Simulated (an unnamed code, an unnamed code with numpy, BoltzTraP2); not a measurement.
# Carriers in AgBr

Wanted: the gap, valleys, effective masses and constant-relaxation-time transport of AgBr.

Main program and level: unnamed code; DFT LDA, scalar-relativistic, plane waves, PAW.

Report form: the programs' logs are mostly left out.

The database entry behind the starting cell differs from later determinations by our own check (about 0.6 % short of the room-temperature cell), so it need not match the best structure at ambient conditions.

## Step 1: The starting structure

The structure is cubic, space group Fm-3m (No. 225). Conventional cell: a = 5.740 Å, b = 5.740 Å, c = 5.740 Å, α = 90.00°, β = 90.00°, γ = 90.00°. Ag has 6 Br at 2.87 Å nearest. Nearest to Br lie 6 Ag at 2.87 Å. Farther neighbours and most contacts between anions are not listed.

## Step 2: A first look on a coarse mesh

A cheap first run: it tells metal from semiconductor and sets the mesh and the occupations of what follows.

The input, input.yaml:

```yaml
crystal:
  lattice:
    - [0.0, 2.87015, 2.87015]
    - [2.87015, 0.0, 2.87015]
    - [2.87015, 2.87015, 0.0]
  atoms:
    - { symbol: Ag, position: [0.0, 0.0, 0.0] }
    - { symbol: Br, position: [0.5, 0.5, 0.5] }
kpoints:
  mp_grid: { grid: [6, 6, 6] }
hamiltonian:
  xc: lda
scf:
  occupations: { method: gaussian, width: 0.1 }
output:
  forces: true
  stress: true
  eigenvalues: true
```

On the command line:

```
$ dft run input.yaml --threads 2 --pin off --max-ram 5120MiB --backend cpu --events-out ev --progress --plain --runs-dir out
```

The job ended after 0.43 s (2 threads of Arm Neoverse V2, shared host; peak memory 0.23 GiB; 0.76 s of CPU time).

This step gave:

* free energy: -10152.4158 eV
* pressure: -4.192 GPa
* energy per atom: -5076.2079 eV
* volume per atom: 23.64 Å³
* VBM k: 0, 0, -0.5
* CBM k: 0, 0, 0
* gap on the ground-state mesh: 0.3761 eV
* direct gap on the ground-state mesh: 2.308 eV

The cell starts stretched (-4.2 GPa), and the mesh shows a gap of 0.38 eV.

## Step 3: Relaxing the structure

Gaps and masses hang on the geometry, which is therefore relaxed at this level first.

input.yaml, the sections that differ from step 2:

```yaml
kpoints:
  mp_grid: { grid: [10, 10, 10] }
scf:
  occupations: { method: gaussian, width: 0.02 }
relax:
  adjacent_minimum: "off"
  f_tol: 0.005
  max_steps: 80
  cell: { stress_tol: 0.05 }
# crystal, hamiltonian, output: as in step 2
```

Wall time 4.3 s (2 threads); peak memory 0.29 GiB; 8.3 s of CPU time.

Relaxation path:

```tsv
step	energy less that of the first step (eV)	largest force component (eV/Å)	pressure (GPa)	volume (Å³)
1	0.0000	0.0000	-4.22	47.29
2	-0.0464	0.0000	2.14	42.19
3	-0.0545	0.0000	-0.37	43.78
4	-0.0548	0.0000	-0.02	43.54
5*	-0.0540	0.0000	-0.02	43.54
```

Relaxation steps marked * repeat the geometry before them on a plane-wave basis chosen anew for their cell, so energy and pressure can jump there.

Forces are held to the 48 operations that the run works with; a distortion that breaks them can't arise in this run.

```tsv
conventional cell, symmetrised	before	after	change
a (Å)	5.740	5.584	-2.7 %
b (Å)	5.740	5.584	-2.7 %
c (Å)	5.740	5.584	-2.7 %
volume (Å³/atom)	23.64	21.77	-7.9 %
```

The relaxed structure:

```
Ag Br
1.0
     0.00000    2.79219    2.79219
     2.79219    0.00000    2.79219
     2.79219    2.79219    0.00000
Ag Br
1 1
Direct
  0.00000 0.00000 0.00000
  0.50000 0.50000 0.50000
```

This step gave:

| Property | Result |
| --- | --- |
| free energy | -10152.4716 eV |
| pressure | -0.01920 GPa |
| energy per atom | -5076.2358 eV |
| volume per atom | 21.77 Å³ |
| gap on the ground-state mesh | 0.3823 eV |
| direct gap on the ground-state mesh | 2.624 eV |

The relaxation ends with a pressure of -0.02 GPa.

## Step 4: Tighter thresholds

The runs that follow take small differences, which need a base closer to rest than an ordinary relaxation gives.

input.yaml, the sections that differ from step 3:

```yaml
crystal:
  lattice:
    - [0.0, 2.7921872034, 2.7921872034]
    - [2.7921872034, 0.0, 2.7921872034]
    - [2.7921872034, 2.7921872034, 0.0]
  atoms:
    - { symbol: Ag, position: [0.0, 0.0, 0.0] }
    - { symbol: Br, position: [0.5, 0.5, 0.5] }
scf:
  occupations: { method: fixed }
relax:
  adjacent_minimum: "off"
  f_tol: 0.001
  max_steps: 60
  cell: { stress_tol: 0.01 }
# kpoints, hamiltonian, output: as in step 3
```

Run time: 3.1 s. Hardware: 2 threads; peak memory 0.3 GiB.

Little changed from the start: no atom moved by 0.005 Å and no cell edge by 0.1 %.

This step gave:

```yaml
pressure: 1.18e-4 GPa
volume_per_atom: 21.76 Å³
gap_on_the_ground_state_mesh: 0.3824 eV
direct_gap_on_the_ground_state_mesh: 2.625 eV
```

## Step 5: Bands over the whole zone

A mesh of 20×20×20 points at fixed density shows where the extrema lie and feeds the interpolation.

The input, input.yaml:

```yaml
crystal:
  lattice:
    - [0.0, 2.7919036265, 2.7919036265]
    - [2.7919036265, 0.0, 2.7919036265]
    - [2.7919036265, 2.7919036265, 0.0]
  atoms:
    - { symbol: Ag, position: [0.0, 0.0, 0.0] }
    - { symbol: Br, position: [0.5, 0.5, 0.5] }
kpoints:
  mp_grid: { grid: [10, 10, 10] }
  band_path:
    path:
      - [[0.0, 0.0, 0.0], [0.5, 0.0, 0.5], [0.625, 0.25, 0.625]]
      - [[0.375, 0.375, 0.75], [0.0, 0.0, 0.0], [0.5, 0.5, 0.5], [0.5, 0.25, 0.75], [0.5, 0.0, 0.5]]
    npoints: 8
hamiltonian:
  xc: lda
scf:
  occupations: { method: gaussian, width: 0.01 }
  n_extra_bands: 8
output:
  eigenvalues: true
  boltztrap: { nscf_kmesh: [20, 20, 20] }
checkpoint:
  read: start.run
  write: ck
  compress: false
  write_wavefunctions: false
  write_every: 100000
```

Run time: 3.9 s. Hardware: 2 threads; peak memory 0.29 GiB; 7.5 s of CPU time.

Electronic bands along the path, in eV, zero at the Fermi level of the run; v1 is the highest filled band, c1 the lowest empty one:

```tsv
point	v4	v3	v2	v1	c1	c2
Γ	-3.44	-2.43	-2.43	-2.43	0.19	9.65
halfway	-3.34	-2.34	-2.34	-2.12	3.05	6.29
X	-3.24	-2.92	-2.92	-2.76	0.97	6.61
halfway	-2.94	-2.87	-2.62	-2.53	1.44	6.62
U	-2.99	-2.73	-2.52	-1.63	2.49	6.47
jump to K	-2.99	-2.73	-2.52	-1.63	2.49	6.47
halfway	-3.14	-2.58	-2.25	-0.45	3.56	6.09
Γ	-3.44	-2.43	-2.43	-2.43	0.19	9.65
halfway	-3.25	-2.87	-1.10	-1.10	2.56	6.79
L	-3.05	-2.66	-0.19	-0.19	3.07	6.23
halfway	-3.04	-2.73	-1.60	-0.95	4.21	4.74
W	-2.88	-2.83	-2.83	-2.05	3.54	6.75
halfway	-2.92	-2.90	-2.87	-2.29	1.96	6.72
X	-3.24	-2.92	-2.92	-2.76	0.97	6.61
```

The path shows an indirect gap of 0.38 eV (valence top at L, conduction bottom at Γ). The least direct gap is 2.62 eV.

## Step 6: Curvature at the band edges

Central differences along 13 directions give the curvature at each extremum. Two step lengths are used, which the caption names.

input.yaml, the sections that differ from step 5:

```yaml
kpoints:
  mp_grid: { grid: [10, 10, 10] }
output:
  eigenvalues: true
  eigenstates:
    kpoints:
      - [0.0, 0.0, 0.0]
      - [0.0, 0.003554762, 0.003554762]
      - [0.003554762, 0.0, 0.003554762]
      - [0.003554762, 0.003554762, 0.0]
      - [0.002513596, 0.002513596, 0.005027193]
      - [-0.002513596, 0.002513596, 0.0]
      - [0.002513596, 0.005027193, 0.002513596]
      - [-0.002513596, 0.0, 0.002513596]
      [... 151 more points cut here ...]
# crystal, hamiltonian, scf, checkpoint: as in step 5
```

It took 2.7 s on 2 threads; peak memory 0.28 GiB.

Numbers from this step:

```
gap                             : 0.3824 eV
least direct gap at the extrema : 2.625 eV
```

Principal masses from central differences at 0.008 and 0.03 1/Å; none where several bands meet, where no mass tensor could be fitted or where the gap at the point is too small for a parabola. Band extrema:

```tsv
band	point	k1	k2	k3	valleys in the zone	degeneracy	E - E_VBM (eV)	direct gap there (eV)	m1 (m_e)	m2 (m_e)	m3 (m_e)	DOS mass of one valley (m_e)	conductivity mass (m_e)	non-parabolicity (1/eV)
conduction	Γ	0	0	0	1	1	0.3824	2.625	0.174	0.174	0.174	0.174	0.174	-
conduction	X	0	-0.5	-0.5	3	1	1.159	3.732	0.288	0.288	0.456	0.336	0.328	-
valence	L	0	0	-0.5	4	2	0	3.259	-	-	-	-	-	-
```

Cartesian directions of the cell. Directional masses, by row:

```tsv
band	point	branch from the edge	offset from the edge (eV)	m along 100 (m_e)	m along 010 (m_e)	m along 001 (m_e)	m along 110 (m_e)	m along 101 (m_e)	m along 011 (m_e)	m along 111 (m_e)
conduction	Γ	1	0	0.174	0.174	0.174	0.174	0.174	0.174	0.174
conduction	X	1	0	0.456	0.288	0.288	0.353	0.353	0.288	0.328
valence	L	1	0	3.67	3.67	3.67	0.85	0.759	0.759	0.505
valence	L	2	0	0.24	0.24	0.24	0.443	0.242	0.242	0.319
```

The band alignment (eV, zero at the valence-band maximum):

```tsv
	energy (eV)
conduction Γ	0.38
conduction X	1.16
valence L	0.00
valence L	0.00
```

The refined gap is 0.382 eV, within a few meV of the value on the ground-state mesh.

## Step 7: Transport from the interpolated bands

Boltzmann transport with one relaxation time: doping only moves the chemical potential, and τ drops out of the Seebeck and Hall coefficients.

This step: DFT LDA, scalar-relativistic, plane waves, PAW (unnamed code with numpy post-processing).

This step gave:

- hole density-of-states mass at 300 K: 4.19 m_e, all valleys
- electron density-of-states mass at 300 K: 0.186 m_e, all valleys; rough where light
- gap used: 0.3824 eV

Rigid bands, constant relaxation time; rows that the mesh does not resolve are left out; x, y and z agree. Transport, by row, the first 40 of 47 rows:

```tsv
T (K)	doping (cm^-3, + holes)	mu - E_VBM (eV)	S x (uV/K)	sigma/tau x (1/(Ω m s))	kappa_e/tau x (W/(m K s))	S² sigma/tau x (W/(m K² s))	R_H, B along z (cm³/C)	Lorenz number (1e-8 V²/K²)	conductivity mass (m_e)	minority/majority carriers	mean S with tau ~ 1/DOS (uV/K)
300	-1.00e21	1.453	-20	9.06e19	6.59e14	3.62e10	-0.00617	2.42	0.311	8.30e-26	-8
300	-3.00e20	1.137	-18	3.34e19	2.56e14	1.09e10	-0.0207	2.56	0.253	5.60e-20	24.9
300	-1.00e20	0.7844	-27	1.29e19	9.38e13	9.41e9	-0.0623	2.42	0.218	1.40e-13	-15.5
300	-3.00e19	0.5707	-53.8	4.43e18	3.05e13	1.28e10	-0.207	2.29	0.191	1.90e-9	-33.5
300	-1.00e19	0.4682	-105	1.54e18	9.75e12	1.70e10	-0.626	2.11	0.183	2.90e-7	-78.3
300	-3.00e18	0.4066	-188.3	4.64e17	2.68e12	1.65e10	-2.09	1.93	0.182	1.10e-5	-151.1
300	-1.00e18	0.3691	-276.4	1.54e17	8.68e11	1.18e10	-6.27	1.87	0.183	1.40e-4	-232.9
300	-1.00e17	0.3057	-461	1.57e16	1.62e11	3.34e9	-61	3.44	0.182	0.015	-423
300	1.00e17	0.198	814.6	5.85e15	2.41e11	3.88e9	39.8	13.7	0.49	0.016	-533.6
300	1.00e18	0.1388	689.1	5.52e16	3.33e11	2.62e10	5.16	2.01	0.511	1.60e-4	550.9
300	3.00e18	0.1103	595.2	1.65e17	9.39e11	5.86e10	1.72	1.89	0.511	1.80e-5	531
300	1.00e19	0.079	491.8	5.51e17	3.11e12	1.33e11	0.517	1.88	0.512	1.60e-6	436.6
300	3.00e19	0.0499	397.9	1.65e18	9.34e12	2.61e11	0.172	1.89	0.513	1.70e-7	344
300	1.00e20	0.0163	297	5.46e18	3.13e13	4.82e11	0.0513	1.91	0.516	1.40e-8	244.5
300	3.00e20	-0.0188	209.9	1.61e19	9.49e13	7.11e11	0.0168	1.96	0.524	1.20e-9	160.5
300	1.00e21	-0.0711	127.7	5.19e19	3.14e14	8.46e11	0.0048	2.02	0.543	4.80e-11	92.7
600	-1.00e21	1.448	-39.8	9.01e19	1.30e15	1.43e11	-0.00619	2.41	0.313	4.80e-13	-12.3
600	-3.00e20	1.117	-40.2	3.32e19	5.31e14	5.37e10	-0.0207	2.66	0.255	9.40e-10	22.4
600	-1.00e20	0.778	-53	1.28e19	1.81e14	3.61e10	-0.0623	2.35	0.219	2.00e-6	-27.7
600	-3.00e19	0.5585	-102.1	4.32e18	5.57e13	4.50e10	-0.208	2.15	0.196	4.70e-4	-66.5
600	-1.00e19	0.4452	-168.7	1.52e18	2.27e13	4.33e10	-0.612	2.48	0.187	0.012	-135.6
600	-3.00e18	0.37	-202.5	5.62e17	2.49e13	2.31e10	-1.58	7.37	-	0.15	-215.1
600	-1.00e18	0.3364	-143.6	3.60e17	3.53e13	7.42e9	-2.14	16.4	-	0.51	-259.3
600	-1.00e17	0.3197	-67.6	3.03e17	4.16e13	1.38e9	-2.18	22.9	-	0.93	-282.2
600	1.00e17	0.3161	-45.6	2.94e17	4.29e13	6.11e8	-2.14	24.3	-	0.93	-287.2
600	1.00e18	0.3002	68.8	2.69e17	4.71e13	1.27e9	-1.77	29.2	-	0.52	-308.9
600	3.00e18	0.2711	306.4	2.82e17	4.60e13	2.64e10	-0.556	27.2	-	0.17	-344.2
600	1.00e19	0.2174	512.4	5.60e17	2.76e13	1.47e11	0.31	8.21	0.514	0.022	-341.2
600	3.00e19	0.1611	477.3	1.56e18	2.32e13	3.55e11	0.153	2.48	0.544	0.0026	-41.3
600	1.00e20	0.0974	381.7	5.13e18	5.28e13	7.48e11	0.0478	1.71	0.549	2.30e-4	265.5
600	3.00e20	0.0359	289.6	1.53e19	1.52e14	1.28e12	0.0159	1.66	0.553	2.30e-5	246.6
600	1.00e21	-0.0423	191.6	5.01e19	5.07e14	1.84e12	0.00466	1.69	0.563	1.50e-6	166.6
900	-3.00e20	1.092	-63.3	3.28e19	8.11e14	1.31e11	-0.0208	2.75	0.258	3.30e-6	15.4
900	-1.00e20	0.7661	-79.6	1.27e19	2.72e14	8.04e10	-0.0623	2.38	0.222	6.60e-4	-40.4
900	-3.00e19	0.5423	-127.6	4.41e18	1.28e14	7.18e10	-0.195	3.22	-	0.038	-95.8
900	-1.00e19	0.4425	-112.3	2.26e18	1.75e14	2.85e10	-0.352	8.59	-	0.3	-149.3
900	-3.00e18	0.4043	-54.4	1.79e18	2.21e14	5.30e9	-0.385	13.7	-	0.7	-175.5
900	-1.00e18	0.3937	-28.7	1.70e18	2.35e14	1.40e9	-0.379	15.4	-	0.89	-183.1
900	-1.00e17	0.3891	-16	1.66e18	2.40e14	4.23e8	-0.374	16.1	-	0.99	-186.5
900	1.00e17	0.3881	-13	1.66e18	2.42e14	2.81e8	-0.373	16.2	-	0.99	-187.3
```

Mean of the diagonal. The Seebeck coefficient by p-type doping:

```tsv
p-type doping (cm^-3)	300 K (μV/K)	600 K (μV/K)	900 K (μV/K)
1.0e17	815	-45.6	-13
1.0e18	689	68.8	0.6
3.0e18	595	306	32.6
1.0e19	492	512	150
3.0e19	398	477	353
1.0e20	297	382	401
3.0e20	210	290	327
1.0e21	128	192	228
```

The density of states has structure finer than the step of the table below, so its rows give means over 0.1 eV, whole bins alone (the curve runs from -1.5 to 1.88 eV). Peaks (eV: height): -1.42: 1.77, -1.36: 1.78.

The density of states by energy, zero at the valence-band maximum; means over each step:

```tsv
energy (eV)	density of states (states/eV/cell)
-1.4	1.62
-1.3	1.56
-1.2	1.52
-1.1	1.47
-1.0	1.44
-0.9	1.41
-0.8	1.37
-0.7	1.35
-0.6	1.33
-0.5	1.31
-0.4	1.29
-0.3	1.27
-0.2	1.27
-0.1	1.06
0.0	0.196
0.1	0
0.2	0
0.3	0
0.4	0.00310
0.5	0.00760
0.6	0.0113
0.7	0.0155
0.8	0.0182
0.9	0.0219
1.0	0.0260
1.1	0.0273
1.2	0.0640
1.3	0.104
1.4	0.130
1.5	0.153
1.6	0.177
1.7	0.198
1.8	0.219
```

The hot, lightly doped rows show conduction by both carriers. Its onset is set by the gap, which a semilocal level does not get right.

Settings: bands on 20×20×20 points, 1607 star functions (5 a point), sums on 120×120×120; no shift of the gap.

The thermal density-of-states mass of electrons, 0.19 mₑ, agrees with 0.17 mₑ from the curvature and the valley count.

## Step 8: BoltzTraP2

BoltzTraP2 reads the same dense bands, as an independent check.

This step: DFT LDA, scalar-relativistic, plane waves, PAW; rigid bands, constant relaxation time (BoltzTraP2 26.3.1).

On the command line:

```
$ btp2 -vv -n 2 interpolate -m 8 -e -0.1 -E 0.1 boltztrap.boltztrap
$ btp2 -vv -n 2 integrate interpolation.bt2 250:800:250
```

It took 4.4 s on 2 threads; peak memory 0.57 GiB; 4.7 s of CPU time.

Resolved: 1.6 or more steps of the interpolation mesh to the thermal or Fermi wavevector, and some 400 points in the thermal shell; interpolated between the rows of .condtens and .halltens to the stated doping; x, y and z agree. Transport, by row:

```tsv
T (K)	doping (cm^-3, + holes)	mu - E_VBM (eV)	S x (uV/K)	sigma/tau x (1/(Ω m s))	kappa_e/tau x (W/(m K s))	R_H xyz, B along z (cm³/C)	resolved by the mesh
250	-1.00e21	1.454	-22	9.30e19	5.39e14	-0.00605	yes
250	-3.00e20	1.14	-14.6	3.69e19	1.86e14	-0.0187	no
250	-1.00e20	0.7851	-28.5	1.15e19	8.78e13	-0.0697	no
250	-3.00e19	0.5735	-51.6	4.11e18	2.86e13	-0.224	no
250	-1.00e19	0.4711	-92.8	1.49e18	8.76e12	-0.65	no
250	-1.00e18	0.3786	-255	1.54e17	7.10e11	-6.26	no
250	1.00e18	0.109	665.6	5.45e16	2.66e11	5.36	yes
250	1.00e19	0.059	467.8	5.45e17	2.66e12	0.535	yes
250	3.00e19	0.0345	374.3	1.64e18	8.01e12	0.178	yes
250	1.00e20	0.0056	274.4	5.44e18	2.69e13	0.0527	yes
250	3.00e20	-0.0258	189.6	1.62e19	8.22e13	0.0171	no
250	1.00e21	-0.0747	112.7	5.24e19	2.74e14	0.00481	no
500	-1.00e21	1.45	-34.5	9.06e19	1.08e15	-0.00616	yes
500	-3.00e20	1.125	-33.5	3.36e19	4.30e14	-0.0205	yes
500	-1.00e20	0.7805	-44.6	1.27e19	1.56e14	-0.063	no
500	-3.00e19	0.5647	-89.4	4.35e18	4.79e13	-0.208	no
500	-1.00e19	0.4548	-153.8	1.51e18	1.57e13	-0.627	no
500	-1.00e18	0.3336	-249	1.99e17	9.78e12	-4.45	no
500	1.00e18	0.2593	306.6	1.02e17	1.76e13	-1.69	yes
500	1.00e19	0.169	549	5.28e17	7.79e12	0.464	yes
500	3.00e19	0.1213	464.4	1.56e18	1.44e13	0.162	yes
500	1.00e20	0.0676	362.8	5.20e18	4.47e13	0.0488	yes
500	3.00e20	0.0152	271	1.55e19	1.33e14	0.0161	yes
500	1.00e21	-0.0537	175.1	5.08e19	4.46e14	0.00469	yes
750	-1.00e21	1.443	-49.5	8.99e19	1.63e15	-0.00619	yes
750	-3.00e20	1.105	-51.8	3.30e19	6.72e14	-0.0207	yes
750	-1.00e20	0.7727	-66	1.28e19	2.25e14	-0.0624	yes
750	-3.00e19	0.5505	-121.6	4.31e18	7.51e13	-0.205	no
750	-1.00e19	0.4368	-159.3	1.69e18	6.44e13	-0.52	yes
750	-1.00e18	0.3631	-65.9	8.76e17	1.08e14	-0.789	no
750	1.00e18	0.3435	11.4	7.82e17	1.22e14	-0.728	no
750	1.00e19	0.2858	314.6	8.30e17	1.24e14	-0.124	yes
750	3.00e19	0.2229	452.3	1.64e18	7.85e13	0.102	yes
750	1.00e20	0.1448	400.7	5.05e18	7.77e13	0.0453	yes
750	3.00e20	0.0697	312.1	1.50e19	1.81e14	0.0155	yes
750	1.00e21	-0.023	211.9	4.92e19	5.90e14	0.0046	yes
```

## Step 9: Transport again, with the gap or the interpolation changed

Another number of star functions tests whether the interpolation has settled.

This step: DFT LDA, scalar-relativistic, plane waves, PAW (unnamed code with numpy post-processing).

Numbers from this step:

```
hole density-of-states mass at 300 K     : 4.21 m_e, all valleys
electron density-of-states mass at 300 K : 0.187 m_e, all valleys; rough where light
```

Mean of the diagonal. Table of Seebeck coefficient by n-type doping:

```tsv
n-type doping (cm^-3)	300 K (μV/K)	600 K (μV/K)	900 K (μV/K)
1.0e17	-460	-66.6	-15.5
1.0e18	-276	-143	-28.2
3.0e18	-189	-202	-53.9
1.0e19	-	-	-112
3.0e19	-	-102	-128
1.0e20	-27	-52.9	-79.5
3.0e20	-19	-40.3	-63.3
1.0e21	-18.4	-40	-
```

Mean of the diagonal. Table of Seebeck coefficient by p-type doping:

```tsv
p-type doping (cm^-3)	300 K (μV/K)	600 K (μV/K)	900 K (μV/K)
1.0e17	814	-44.7	-12.5
1.0e18	689	69.5	1
3.0e18	595	306	33
1.0e19	491	512	151
3.0e19	398	477	353
1.0e20	296	382	401
3.0e20	210	290	327
1.0e21	128	191	228
```

The hot, lightly doped rows show conduction by both carriers. Its onset is set by the gap, which a semilocal level does not get right.

Settings: bands on 20×20×20 points, 683 star functions (2 a point), sums on 90×90×90; no shift of the gap.

For p-type 1e18 cm⁻³ at 900 K the Seebeck coefficient goes from 1 to 1 µV/K.

## Step 10: A request that does not fit

In this try the input is made faulty on purpose, to show what that does.

An input tried on the way.

This step: DFT LDA, scalar-relativistic, plane waves, PAW (unnamed code).

input.yaml, the sections that differ from step 6:

```yaml
scf:
  occupations: { method: fixed }
output:
  forces: true
  stress: true
  eigenvalues: true
phonons:
  method: dfpt
  qmesh: [2, 2, 2]
  carrier_mobility: {}
# crystal, kpoints, hamiltonian: as in step 6
# checkpoint: removed
```

On the command line:

```
$ dft run input.yaml --threads 2 --pin off --max-ram 5120MiB --backend cpu --events-out ev --progress --plain --runs-dir out
```

Wall time 0.01 s (2 threads); peak memory 0.3 GiB.

The input was rejected at the start.

The program's message: “Error: invalid value for `phonons.carrier_mobility`: set with method: dfpt — the carriers' mobility is built on the displaced supercells of the finite-displacement method alone, not yet on the respons …”

The fault put into the input: carrier mobility asked with linear response; it is built on displaced supercells, so the method must be fd.

## Step 11: Another input tried, k-mesh 10×10×10

input.yaml: that of step 10 with these lines changed.

```diff
@@ -18,5 +18,2 @@
   eigenvalues: true
-phonons:
-  method: dfpt
-  qmesh: [2, 2, 2]
-  carrier_mobility: {}
+  eigenstates: { kpoints: [[0, 0, 0]], nscf_kmesh: { grid: [4, 4, 4] } }
```

Wall time 0.08 s (2 threads); peak memory 0.3 GiB.

The program refused the input before any cycle.

The program's message: “Error: inconsistent input (output.eigenstates.nscf_kmesh, output.eigenstates.kpoints): are both given — the table is made on a mesh or at listed k-points; remove one”

The fault put into the input: a mesh and a list of points at once; the table takes one of them.

## Step 12: Outcome

| Quantity | Value |
| --- | --- |
| gap | 0.382 eV, indirect |
| valence-band maximum | L |
| conduction-band minimum | Γ |
| electron masses (mₑ) | 0.174, 0.174, 0.174 |
| hole valleys | 4 |
| hole masses along [100], from the top branch down (mₑ) | 3.67, 0.24 |
| hole masses along [111], from the top branch down (mₑ) | 0.505, 0.319 |
| Seebeck coefficient at 300 K, n-type 1e19 cm⁻³ (x, y, z) | -105, -105, -105 µV/K |
| Seebeck coefficient at 300 K, p-type 1e19 cm⁻³ (x, y, z) | 492, 492, 492 µV/K |

AgBr has an indirect gap of 0.38 eV at this level, from L to Γ, with conductivity masses of 0.17 mₑ (from the curvature) for electrons and 0.51 mₑ (thermal average) for holes. The conduction valley is nearly isotropic. The valence top is 2-fold degenerate, so holes have several branches whose masses depend on direction. At 1e20 cm⁻³ and 300 K the power factor over τ is larger for holes, by a factor of 51; equal relaxation times are assumed, which favours heavy bands. At low doping and high temperature, carriers excited across this gap cut the Seebeck coefficient and raise the Lorenz number. Semilocal functionals usually give gaps that are too small, and light masses that are too light along with them. Spin–orbit coupling is left out, which can shift and split bands of the heavier elements.

[Launcher and loader lines and one remark on files are left out of these logs.]

[Logs are printed without paths, hosts, clocks, repeated set-up lines and the standing remarks that a program may print on its own settings, such as how far it seeks lower states.]

[Hosts, paths, dates, database ids (printed as entryN), source tags and the programs' standing remarks are cut or masked in the printed files.]
